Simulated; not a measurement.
# Dielectric function and optical constants of Cs2HgSe2

Aim: the dielectric function of Cs2HgSe2, and the optical constants that follow from it.

Main program and level: unnamed code; DFT, PBE, plane-wave PAW, default files, scalar-relativistic, independent-particle optical response without local fields.

### Step 1. The starting structure

The structure is orthorhombic, space group Pbam (No. 55). Conventional cell: a = 8.185 Å, b = 10.330 Å, c = 4.711 Å, α = 90.00°, β = 90.00°, γ = 90.00°. Hg has 2 Se at 2.41 Å nearest. Nearest to Cs lie 6 Se at 3.66 to 3.72 Å and 1 Cs at 3.87 Å. Nearest to Se lie 1 Hg at 2.41 Å and 6 Cs at 3.66 to 3.72 Å. Farther neighbours and most contacts between anions are not listed.

Coordinates:

```cif
data_structure
_symmetry_space_group_name_H-M 'P 1'
_symmetry_Int_Tables_number 1
_cell_length_a 8.1849
_cell_length_b 10.3302
_cell_length_c 4.7112
_cell_angle_alpha 90.000
_cell_angle_beta 90.000
_cell_angle_gamma 90.000
_cell_volume 398.34
loop_
_atom_site_label
_atom_site_type_symbol
_atom_site_fract_x
_atom_site_fract_y
_atom_site_fract_z
_atom_site_occupancy
Hg1 Hg 0.00000 0.00000 0.00000 1
Hg2 Hg 0.50000 0.50000 0.00000 1
Cs3 Cs 0.10778 0.33311 0.50000 1
Cs4 Cs 0.89222 0.66689 0.50000 1
Cs5 Cs 0.60778 0.16689 0.50000 1
Cs6 Cs 0.39222 0.83311 0.50000 1
Se7 Se 0.26975 0.09445 0.00000 1
Se8 Se 0.73025 0.90555 0.00000 1
Se9 Se 0.76975 0.40555 0.00000 1
Se10 Se 0.23025 0.59445 0.00000 1
```

### Step 2. Ground state and bands

The self-consistent density comes first; it also tells whether there is a gap, which decides the occupations and the need for a Drude term.

This step: DFT, PBE, plane-wave PAW, default files, scalar-relativistic, ground state.

Input file input.yaml:

```yaml
crystal:
  lattice:
    - [8.1849, 0.0, 0.0]
    - [0.0, 10.3302, 0.0]
    - [0.0, 0.0, 4.7112]
  atoms:
    - { symbol: Hg, position: [0.0, 0.0, 0.0] }
    - { symbol: Hg, position: [0.5, 0.5, 0.0] }
    - { symbol: Cs, position: [0.10778, 0.33311, 0.5] }
    - { symbol: Cs, position: [0.89222, 0.66689, 0.5] }
    - { symbol: Cs, position: [0.60778, 0.16689, 0.5] }
    - { symbol: Cs, position: [0.39222, 0.83311, 0.5] }
    - { symbol: Se, position: [0.26975, 0.09445, 0.0] }
    - { symbol: Se, position: [0.73025, 0.90555, 0.0] }
    - { symbol: Se, position: [0.76975, 0.40555, 0.0] }
    - { symbol: Se, position: [0.23025, 0.59445, 0.0] }
kpoints:
  mp_grid: { grid: [3, 3, 5] }
  band_path:
    path:
      - [[0.0, 0.0, 0.0], [0.0, 0.0, 0.5], [0.5, 0.0, 0.5], [0.5, 0.0, 0.0], [0.0, 0.0, 0.0], [0.0, 0.5, 0.0], [0.0, 0.5, 0.5], [0.5, 0.5, 0.5], [0.5, 0.5, 0.0], [0.0, 0.5, 0.0]]
      - [[0.5, 0.0, 0.0], [0.5, 0.5, 0.0]]
      - [[0.0, 0.5, 0.5], [0.0, 0.0, 0.5]]
      - [[0.5, 0.0, 0.5], [0.5, 0.5, 0.5]]
    npoints: 5
scf:
  occupations: { method: fermi_dirac, width: 0.05 }
  n_extra_bands: 14
hamiltonian:
  xc: pbe
  pseudopotentials: { kind: paw }
output:
  forces: true
  stress: true
  populations: true
  write_bands: true
```

On the command line:

```
> dft run input.yaml --threads 4 --pin off --max-ram 8192MiB --backend cpu --events-out ev --progress --plain --runs-dir out
```

Numbers of over 12 decimals in the logs are rounded to 6 here.

The program printed:

```text
scf.n_extra_bands = 14 over 70 filled bands (N_el = 140.0): the run solves 84 bands
Engine: dft, aarch64-unknown-linux-gnu
Pseudopotentials: kind: paw
Pseudopotential: Hg, paw, valence charge 20, recommended cutoff 420 eV (normal), Hg.paw
Pseudopotential: Cs, paw, valence charge 9, recommended cutoff 420 eV (normal), Cs.paw
Pseudopotential: Se, paw, valence charge 16, recommended cutoff 420 eV (normal), Se.paw
Functional definition: PBE
  parameter kappa = 0.804
  parameter beta = 0.066725
  exchange = pbe_x(kappa = kappa, mu = beta*pi^2/3)
  correlation = pbe_c(beta = beta)
Crystal: 10 atoms, lattice volume = 398.340 Å³
Basis set: ecut = 420 eV, 7743 PW (Γ), exchange–correlation on 120×144×64 points (8 copies of the dense FFT grid, shifted against one another)
Bands: 84, of which v1, the nominal top of the filled ones, is band 70 counted from 1 (69 counted from 0)
Symmetry: 8 space group operations
Space group: Pbam (ITA 55), of the structure as read, at distance tolerance 7.4e-5 Å
k-points: 12 of 45
Non-local potential: Hg, projectors of the file, l = 0: 3, l = 1: 2, l = 2: 2, l = 3: 1
Non-local potential: Cs, projectors of the file, l = 0: 3, l = 1: 2, l = 2: 2, l = 3: 2
Non-local potential: Se, projectors of the file, l = 0: 2, l = 1: 2, l = 2: 3, l = 3: 1
PAW form: soft (Blöchl's): semilocal exchange-correlation on the pseudo side does not see the compensation charge
PAW one-centre angular grid: Hg, 590 points (default); XC on 64 Gauss nodes
PAW one-centre angular grid: Cs, 194 points (default); XC on 64 Gauss nodes
PAW one-centre angular grid: Se, 590 points (default); XC on 64 Gauss nodes
Initial density: superposition of atomic densities (neutral atoms: chi_scale 0, normalization atom), corrected by the library's trained network
Initial wavefunctions: pseudopotential atomic-orbital guess
Functional: x = pbe(κ = 0.804, μ = 0.219515), c = pbe(β = 0.066725)
SCF iter   1: F=—  HF=-72195.090371 eV  |F-HF|=—  |Δ(HF+E_count)|=         —  Δρ=6.25e-4  dr2=1.31e-3  ethr=1.77e-3  ⟨swp⟩=7.8  Hψ=4336  notcnv=0  defer=4
preconditioner: auto → Resta (q_TF=auto, 2.292 Å⁻¹)  ε∞=3.5  [insulator: Δε(μ)=1.995 eV  Ē_g=10.222 eV  σ=0.050 eV  W_gap=1.00  n_scr=76 (ndim 8)  ℏωp=16.2 eV  f_vac=0.107  D(μ)=0.00/eV (n_scr^D=0)  ε∞_Penn≈3.5]
SCF iter   2: F=—  HF=-72195.094005 eV  |F-HF|=—  |Δ(HF+E_count)|=   3.63e-3  Δρ=4.32e-4  dr2=8.97e-4  ethr=9.37e-7  ⟨swp⟩=3.0  Hψ=2040  notcnv=0  defer=28
SCF iter   3: F=—  HF=-72195.094390 eV  |F-HF|=—  |Δ(HF+E_count)|=   3.86e-4  Δρ=1.68e-4  dr2=8.41e-5  ethr=6.41e-7  ⟨swp⟩=2.0  Hψ=1337  notcnv=0  defer=28
SCF iter   4: F=—  HF=-72195.094587 eV  |F-HF|=—  |Δ(HF+E_count)|=   1.97e-4  Δρ=4.87e-5  dr2=1.47e-5  ethr=6.01e-8  ⟨swp⟩=2.0  Hψ=1649  notcnv=0  defer=28
SCF iter   5: F=—  HF=-72195.094596 eV  |F-HF|=—  |Δ(HF+E_count)|=   9.04e-6  Δρ=3.01e-5  dr2=7.94e-6  ethr=1.05e-8  ⟨swp⟩=2.0  Hψ=1649  notcnv=0  defer=28
SCF iter   6: F=—  HF=-72195.094596 eV  |F-HF|=—  |Δ(HF+E_count)|=   2.41e-7  Δρ=9.50e-6  dr2=8.72e-7  ethr=5.67e-9  ⟨swp⟩=2.1  Hψ=1260  notcnv=0  defer=28
SCF iter   7: F=-72195.094597 eV  HF=-72195.094597 eV  |F-HF|=4.50e-8  |Δ(HF+E_count)|=   7.97e-8  Δρ=3.49e-6  dr2=8.96e-8  ethr=7.14e-11  ⟨swp⟩=10.2  Hψ=5115  notcnv=0
SCF 1 converged in 7 iterations: F = -72195.094597 eV  dr2 = 8.96e-8
  greatest PAW one-centre occupation: 1.000 electrons in one spin orbital (limit 2), on the Hg atom at site 1 (counted from 0), in its partial waves of l = 0
NSCF: frozen V_eff on 64 k-points
SCF converged after 7 iterations
Free energy (F): -72195.094597 eV
Harris-Foulkes:  -72195.094597 eV  (|F-HF|=4.50e-8)
Internal energy: -72195.094597 eV  (E = F + TS)
E sigma→0 (E₀):  -72195.094597 eV
Fermi energy:    6.328552 eV
--- Per-component energies (eV) ---
  E_band       = -2919.416612
  E_kinetic    = 2257.135892
  E_local      = -21440.092445  (includes V_loc(G=0)·N_el)
  E_nonlocal   = -2120.153161
  E_hartree    = 9950.561748
  E_xc         = -1559.573749
  E_vxc        = -1428.997599  (∫ρ·V_xc dr)
  E_paw        = -47799.812943  (= ΣΔE_a)
  E_vpaw       = -88.410484  (= ΣTr[D̂ρ^β])
  E_aug_tail   = -0.000538  (compensation charges beyond the density's cutoff)
  E_ewald      = -11483.159401
  E_smearing   = -0.000000  (= −TS)
  E_closure    = -0.000000  (closes the sum)
  Σ components = -72195.094597   (vs F -72195.094597, Δ=0.00e0)
--- Forces (eV/Å), atoms counted from 1 ---
  atom   1  Hg     0.00000000     0.00000000     0.00000000
  atom   2  Hg     0.00000000     0.00000000     0.00000000
  atom   3  Cs     0.00624042    -0.01038175     0.00000000
  atom   4  Cs    -0.00624042     0.01038175     0.00000000
  atom   5  Cs     0.00624042     0.01038175     0.00000000
  atom   6  Cs    -0.00624042    -0.01038175     0.00000000
  atom   7  Se     0.37061017     0.16129971     0.00000000
  atom   8  Se    -0.37061017    -0.16129971     0.00000000
  atom   9  Se     0.37061017    -0.16129971     0.00000000
  atom  10  Se    -0.37061017     0.16129971     0.00000000
  max |Σ_I F_I| component: 2.78e-17 eV/Å
--- Stress (GPa, compression-positive) ---
        2.495822       0.000000       0.000000
        0.000000       1.442075       0.000000
        0.000000       0.000000       1.211362
  P = ⅓ Tr σ = 1.7164 GPa (17.164 kbar)
--- Band table (eV; the first three rows and the last of 12) ---
  k-point 0: bands = [... 66 lower, 4.9182, 5.0730, 5.1983, 5.2332, 7.2647, 8.1194, 8.3837, 8.9609, ... 10 higher]
  k-point 1: bands = [... 66 lower, 4.7342, 4.8732, 5.0151, 5.0191, 7.5654, 8.1880, 8.2219, 9.0846, ... 10 higher]
  k-point 2: bands = [... 66 lower, 4.5981, 4.7275, 4.7602, 4.8983, 7.9362, 8.0834, 8.2605, 8.3358, ... 10 higher]
  k-point 11: bands = [... 66 lower, 4.6880, 4.7059, 5.0512, 5.1266, 7.8222, 7.8538, 8.1511, 8.3869, ... 10 higher]
--- Löwdin populations: 10 sites ---
  site symbol       q [e]
     0     Hg     19.0845
     1     Hg     19.0845
     2     Cs      8.2921
     3     Cs      8.2921
     4     Cs      8.2921
     5     Cs      8.2921
     6     Se     16.9802
     7     Se     16.9802
     8     Se     16.9802
     9     Se     16.9802
  spilling = 0.005298 (of n_electrons = 140.000000)
```

Elapsed: 21 s, on 4 threads of Arm Neoverse V2, shared host; peak memory 1.7 GiB; 81 s of CPU time.

Reading the cycles: dr2 is the Hartree energy of the density residual (eV), the measure of convergence; HF is the Harris–Foulkes estimate of the energy, which meets the free energy F at convergence.

Numbers from this step:

| Quantity | Value |
| --- | --- |
| free energy | -72195.0946 eV |
| Fermi energy | 6.329 eV |
| gap by band count | 1.999 eV |
| electrons | 140 |
| symmetry operations | 8 |
| pressure | 1.716 GPa |
| gap on the k-mesh | 1.999 eV |
| volume | 398.3 Å³ |
| gap on the path | 1.998 eV |
| least direct gap on the path | 2.032 eV |

There is a gap, 2.00 eV on the path, so no carriers' term is needed. The cell is left with a pressure of 1.7 GPa and forces up to 0.40 eV/Å, as it stands unrelaxed at this level.

The electronic bands at the labelled points (eV, zero at the Fermi level; v1 is the highest filled band, c1 the lowest empty one):

```tsv
point	v4	v3	v2	v1	c1	c2	c3	c4
Γ	-1.41	-1.26	-1.13	-1.09	0.94	1.79	2.06	2.63
0.40 of the way	-1.59	-1.46	-1.31	-1.31	1.24	1.86	1.89	2.76
X	-1.77	-1.65	-1.61	-1.38	1.73	1.76	1.79	1.93
0.40 of the way	-1.66	-1.62	-1.49	-1.24	1.53	1.55	1.65	1.86
S	-1.66	-1.66	-1.17	-1.17	1.37	1.37	1.62	1.62
0.40 of the way	-1.54	-1.54	-1.19	-1.19	1.53	1.53	2.03	2.03
Y	-1.17	-1.17	-1.07	-1.07	1.52	1.52	2.29	2.29
0.60 of the way	-1.35	-1.22	-1.11	-1.07	1.22	1.63	2.02	2.51
Γ	-1.41	-1.26	-1.13	-1.09	0.94	1.79	2.06	2.63
0.40 of the way	-1.45	-1.32	-1.12	-1.10	1.02	1.89	1.93	2.63
Z	-1.58	-1.58	-1.10	-1.10	1.41	1.41	2.39	2.39
0.40 of the way	-1.60	-1.60	-1.31	-1.31	1.47	1.47	2.55	2.55
U	-1.65	-1.65	-1.48	-1.48	1.76	1.76	1.88	1.88
0.60 of the way	-1.71	-1.71	-1.26	-1.26	1.46	1.46	1.94	1.94
R	-1.75	-1.75	-1.17	-1.17	1.33	1.33	2.11	2.11
0.40 of the way	-1.46	-1.46	-1.20	-1.20	1.77	1.77	2.23	2.23
T	-1.28	-1.28	-1.09	-1.09	1.87	1.87	1.89	1.89
0.40 of the way	-1.33	-1.33	-1.10	-1.10	1.63	1.63	2.13	2.13
Z	-1.58	-1.58	-1.10	-1.10	1.41	1.41	2.39	2.39
jump to Y	-1.17	-1.17	-1.07	-1.07	1.52	1.52	2.29	2.29
0.40 of the way	-1.20	-1.20	-1.08	-1.08	1.59	1.59	2.21	2.21
T	-1.28	-1.28	-1.09	-1.09	1.87	1.87	1.89	1.89
jump to U	-1.65	-1.65	-1.48	-1.48	1.76	1.76	1.88	1.88
0.40 of the way	-1.66	-1.63	-1.59	-1.41	1.74	1.75	1.76	2.10
X	-1.77	-1.65	-1.61	-1.38	1.73	1.76	1.79	1.93
jump to S	-1.66	-1.66	-1.17	-1.17	1.37	1.37	1.62	1.62
```

### Step 3. Spectrum

The spectrum is a sum over vertical transitions between filled and empty bands at the fixed density, so many empty bands are needed.

This step: DFT, PBE, plane-wave PAW, default files, scalar-relativistic, independent-particle optical response without local fields.

input.yaml, the sections that differ from step 2:

```yaml
kpoints:
  mp_grid: { grid: [3, 3, 5] }
scf:
  occupations: { method: fixed }
output:
  optics:
    e_range: [0, 14]
    de: 0.05
    sigma: 0.15
    nscf_kmesh: { grid: [4, 2, 6] }
    bands: { spectra_wanted_up_to: 14 }
# crystal, hamiltonian: as in step 2
```

The program printed:

```text
[...]
Crystal: 10 atoms, lattice volume = 398.340 Å³
Basis set: ecut = 420 eV, 7743 PW (Γ)
Bands: 84, of which v1, the nominal top of the filled ones, is band 70 counted from 1 (69 counted from 0)
Symmetry: 8 space group operations
[...]
k-points: 12 of 45
[...]
SCF iter   1: F=—  HF=-72195.090928 eV  |F-HF|=—  |Δ(HF+E_count)|=         —  Δρ=6.26e-4  dr2=1.21e-3  ethr=1.77e-3  ⟨swp⟩=5.1  Hψ=3370  notcnv=0  defer=140
[...]
SCF iter  11: F=-72195.094620 eV  HF=-72195.094620 eV  |F-HF|=1.46e-11  |Δ(HF+E_count)|=  4.37e-11  Δρ=1.22e-8  dr2=1.02e-12  ethr=1.00e-12  ⟨swp⟩=13.4  Hψ=4290  notcnv=0
SCF 1 converged in 11 iterations: F = -72195.094620 eV  dr2 = 1.02e-12
[...]
NSCF: frozen V_eff on 24 k-points
output.optics: what the bands over the 187 summed would add to eps1, eps2 and the energy-loss function is held between a lower and an upper bound (7 Lanczos steps). eps1, eps2 and their loss function (loss_summed_bands) are given on every row as the summed bands alone make them. Along an axis, on a row where the two bounds hold the loss function to about 1 % of the greater of itself and 0.5 % of |1/eps|, its cell (loss_completed) is given, with the completed eps1 and eps2 that it is formed of (a cell that is left empty reads nan in the table and null in the record). The two bounds hold it so along every axis on all 281 rows up to 14.000 eV. [rest of the remark cut]
SCF converged after 11 iterations
Free energy (F): -72195.094620 eV
[...]
Internal energy: -72195.094620 eV  (E = F + TS)
E sigma→0 (E₀):  -72195.094620 eV
Fermi energy:    5.265647 eV
[...]
--- Band table (eV; the first three rows and the last of 12) ---
  k-point 0: bands = [... 66 lower, 4.9182, 5.0731, 5.1984, 5.2333, 7.2648, 8.1194, 8.3838, 8.9609, ... 10 higher]
  k-point 1: bands = [... 66 lower, 4.7342, 4.8732, 5.0151, 5.0192, 7.5654, 8.1880, 8.2219, 9.0846, ... 10 higher]
  k-point 2: bands = [... 66 lower, 4.5981, 4.7275, 4.7603, 4.8984, 7.9362, 8.0834, 8.2605, 8.3358, ... 10 higher]
  k-point 11: bands = [... 66 lower, 4.6881, 4.7059, 5.0513, 5.1267, 7.8222, 7.8538, 8.1511, 8.3870, ... 10 higher]
```

Elapsed: 6.1 min, on 4 threads; peak memory 5 GiB.

Read-outs, printed or worked out from the files:

```
electronic dielectric constant ε∞, mean over x, y and z (by symmetry where fewer were run)                                                          : 4.990
absorption onset, first axis (α over 10⁴ cm⁻¹, or the direct gap if that lies higher)                                                               : 2.435 eV
main peak of Im epsilon, first axis                                                                                                                 : 4.205 eV
photocurrent from vertical transitions in a film 500 nm thick on a perfect mirror (two passes), AM1.5G, no front reflection, all carriers collected : 7.924 mA/cm²
least direct gap on the mesh                                                                                                                        : 2.031 eV
bands summed                                                                                                                                        : 187
spectra valid up to                                                                                                                                 : 19.46 eV
program's estimate of the k-sum error in Im epsilon                                                                                                 : 0.05 %
electrons in the f-sum                                                                                                                              : 74.97
```

The Im ε has structure finer than the step of the table below, so its rows give means over 0.5 eV, whole bins alone (the curve runs from 0 to 14 eV). Peaks (eV: height): E ∥ x 3.10: 8.55, 4.20: 18.1; E ∥ y 4.30: 5.03, 6.20: 6.12, 12.95: 2.91; E ∥ z 6.25: 7.02.

Im ε against photon energy; means over each step:

```tsv
photon energy (eV)	E ∥ x	E ∥ y	E ∥ z
1.5	0	0	0
2.0	0.00406	0.00308	0.0270
2.5	1.10	0.609	0.410
3.0	6.86	1.97	0.746
3.5	6.38	3.10	1.07
4.0	12.5	3.83	1.50
4.5	13.4	4.34	2.74
5.0	5.82	3.01	3.28
5.5	4.42	3.52	3.86
6.0	2.59	5.18	5.33
6.5	2.05	5.62	6.05
7.0	2.09	4.85	3.95
7.5	2.11	3.57	3.16
8.0	1.23	2.27	2.89
8.5	1.07	1.48	2.41
9.0	1.01	1.24	2.11
9.5	1.03	1.10	1.48
10.0	1.41	1.31	1.44
10.5	1.94	1.46	1.54
11.0	1.54	1.50	1.32
11.5	1.51	1.68	1.31
12.0	1.62	1.83	1.83
12.5	2.40	2.63	2.22
13.0	2.32	2.76	2.00
13.5	2.23	2.66	2.46
```

Table of Re ε by photon energy:

```tsv
photon energy (eV)	E ∥ x	E ∥ y	E ∥ z
0.0	6.39	4.56	4.02
0.5	6.47	4.59	4.05
1.0	6.71	4.70	4.12
1.5	7.20	4.92	4.26
2.0	8.19	5.34	4.54
2.5	11.1	6.5	4.96
3.0	11.4	6.62	4.96
3.5	8.40	5.99	5.24
4.0	12.6	5.80	5.69
4.5	-3.03	3.11	5.14
5.0	-3.13	3.40	5.43
5.5	-1.74	4.31	4.21
6.0	-1.43	4.40	5.18
6.5	-0.390	1.30	1.03
7.0	0.274	0.568	0.470
7.5	-0.353	-0.906	0.716
8.0	-0.0406	-0.407	0.563
8.5	0.475	-0.0236	0.458
9.0	0.853	0.510	0.362
9.5	1.31	0.996	0.595
10.0	1.64	1.36	1.00
10.5	1.02	1.39	1.07
11.0	1.02	1.50	0.978
11.5	1.22	1.56	1.63
12.0	1.43	1.73	1.71
12.5	1.51	1.79	1.32
13.0	0.931	0.821	1.33
13.5	0.553	0.560	1.19
14.0	0.553	0.107	0.523
```

The reflectivity at normal incidence by photon energy; read off at these points:

```tsv
photon energy (eV)	E ∥ x (%)	E ∥ y (%)	E ∥ z (%)
0.000	18.8	13.1	11.2
0.250	18.8	13.1	11.2
0.500	19.0	13.2	11.3
0.750	19.2	13.4	11.4
1.000	19.6	13.6	11.5
1.250	20.2	13.9	11.8
1.500	20.9	14.3	12.0
1.750	21.9	14.9	12.4
2.000	23.2	15.7	13.0
2.250	25.3	17.0	13.9
2.500	29.1	19.2	14.6
2.750	32.8	19.7	14.6
3.000	34.9	20.5	14.8
3.050	35.1	20.8	14.8
3.250	31.2	20.7	15.2
3.500	29.8	21.2	16.0
3.750	32.1	20.3	16.1
4.000	41.1	21.8	17.5
4.250	49.2	24.0	19.8
4.500	52.1	21.8	18.9
4.750	54.5	17.2	18.5
5.000	48.9	16.1	20.3
5.250	42.4	17.0	21.7
5.500	40.2	19.4	20.2
5.750	46.1	20.3	20.3
5.800	46.1	20.8	21.1
6.000	39.2	24.9	25.2
6.250	33.2	27.9	30.2
6.500	25.3	29.1	31.1
6.750	22.3	26.5	28.3
7.000	17.6	28.7	25.0
7.250	20.5	30.9	22.9
7.500	25.0	33.1	20.0
7.650	25.6	31.2	20.2
7.750	25.2	28.7	20.3
8.000	18.1	25.8	19.6
8.250	11.2	24.1	19.7
8.500	8.78	18.2	17.3
8.750	6.50	11.8	17.0
9.000	5.51	9.78	17.2
9.250	4.30	6.94	15.6
9.500	4.35	5.07	10.4
9.750	5.36	5.38	8.56
10.000	6.37	6.30	7.75
10.250	9.80	7.00	8.52
10.500	12.3	7.20	8.18
10.750	9.40	7.34	8.99
11.000	8.83	7.35	6.91
11.250	7.61	7.81	5.18
11.500	7.45	8.65	5.97
11.750	8.28	8.86	8.21
12.000	7.71	9.03	9.27
12.250	9.69	10.8	11.0
12.500	14.1	15.0	13.0
12.750	14.9	15.8	11.9
13.000	14.3	18.2	10.6
13.250	15.8	16.7	12.1
13.500	16.1	18.7	14.5
13.650	16.4	20.1	15.3
13.750	16.0	20.7	16.2
14.000	14.6	20.2	18.3
```

The refractive index n and extinction k by photon energy:

```tsv
photon energy (eV)	n, E ∥ x	k, E ∥ x	n, E ∥ y	k, E ∥ y
0.0	2.53	0	2.13	0
0.5	2.54	0	2.14	0
1.0	2.59	0	2.17	0
1.5	2.68	0	2.22	0
2.0	2.86	8.9e-5	2.31	1.1e-4
2.5	3.34	0.0860	2.55	0.103
3.0	3.55	1.07	2.60	0.363
3.5	3.06	0.977	2.53	0.628
4.0	3.88	1.59	2.51	0.714
4.5	2.31	2.89	2.07	1.08
5.0	1.21	2.14	1.99	0.740
5.5	1.26	1.82	2.23	0.801
6.0	0.835	1.46	2.38	1.12
6.5	0.923	1.11	1.90	1.52
7.0	1.10	0.965	1.68	1.50
7.5	0.962	1.13	1.18	1.52
8.0	0.742	0.769	0.971	1.16
8.5	0.901	0.580	0.824	0.838
9.0	1.05	0.492	0.962	0.645
9.5	1.22	0.418	1.10	0.475
10.0	1.37	0.486	1.28	0.517
10.5	1.29	0.798	1.30	0.559
11.0	1.20	0.652	1.35	0.555
11.5	1.25	0.583	1.39	0.612
12.0	1.33	0.580	1.45	0.611
12.5	1.50	0.855	1.60	0.877
13.0	1.31	0.884	1.38	1.04
13.5	1.20	0.937	1.29	1.05
14.0	1.15	0.873	1.10	1.05
```

Values under 1 per cm are given as 1. Absorption coefficient against photon energy:

```tsv
photon energy (eV)	E ∥ x (1/cm)	E ∥ y (1/cm)	E ∥ z (1/cm)
0.0	1	1	1
0.5	1	1	1
1.0	1	1	1
1.5	1	1	1
2.0	18.0	21.5	463
2.5	21784	26147	24834
3.0	3.2e5	1.1e5	51819
3.5	3.5e5	2.2e5	85505
4.0	6.4e5	2.9e5	1.1e5
4.5	1.3e6	4.9e5	2.8e5
5.0	1.1e6	3.7e5	3.4e5
5.5	1.0e6	4.5e5	4.8e5
6.0	8.9e5	6.8e5	6.4e5
6.5	7.3e5	1.0e6	1.1e6
7.0	6.8e5	1.1e6	9.4e5
7.5	8.6e5	1.2e6	8.5e5
8.0	6.2e5	9.4e5	8.8e5
8.5	5.0e5	7.2e5	8.5e5
9.0	4.5e5	5.9e5	8.8e5
9.5	4.0e5	4.6e5	6.7e5
10.0	4.9e5	5.2e5	6.1e5
10.5	8.5e5	6.0e5	6.6e5
11.0	7.3e5	6.2e5	6.3e5
11.5	6.8e5	7.1e5	5.4e5
12.0	7.1e5	7.4e5	7.6e5
12.5	1.1e6	1.1e6	1.0e6
13.0	1.2e6	1.4e6	9.5e5
13.5	1.3e6	1.4e6	1.2e6
14.0	1.2e6	1.5e6	1.5e6
```

Optical constants at common wavelengths, from n + ik = √ε:

```tsv
wavelength (nm)	n x	k x	R (%) x	1/α x	n y	k y	R (%) y	1/α y
1550	2.57	0.000	19.3	over 1 mm	2.16	0.000	13.4	over 1 mm
800	2.70	0.000	21.1	over 1 mm	2.22	0.000	14.4	over 1 mm
450	3.59	0.540	32.8	66 nm	2.56	0.279	19.7	128 nm
405	3.44	1.208	35.0	27 nm	2.60	0.413	20.8	78 nm
365	2.95	1.011	29.0	29 nm	2.54	0.566	20.9	51 nm
308	3.89	1.739	42.3	14 nm	2.52	0.745	22.2	33 nm
193	0.89	1.147	27.3	13 nm	1.99	1.499	28.9	10 nm
```

A film 1 µm thick would pass 47 % of daylight and look yellow in transmission (x = 0.497, y = 0.484). A larger true gap would move the edge to shorter wavelengths and change the colour.

The f-sum over the summed bands holds 75.0 of the cell's 140 electrons outside the frozen cores, 72 of which lie in bands more than 12 eV below the Fermi level, whose transitions come at higher energies. Up to 14 eV the strength has a mean oscillator energy of 5.6 eV, well above the main peak, so higher transitions carry much of it.

[end of part 1 of 2]

[Logs are printed without paths, hosts, clocks, repeated set-up lines and the standing remarks that a program may print on its own settings, such as how far it seeks lower states.]

[Hosts, paths, dates, database ids (printed as entryN), source tags and the programs' standing remarks are cut or masked in the printed files.]
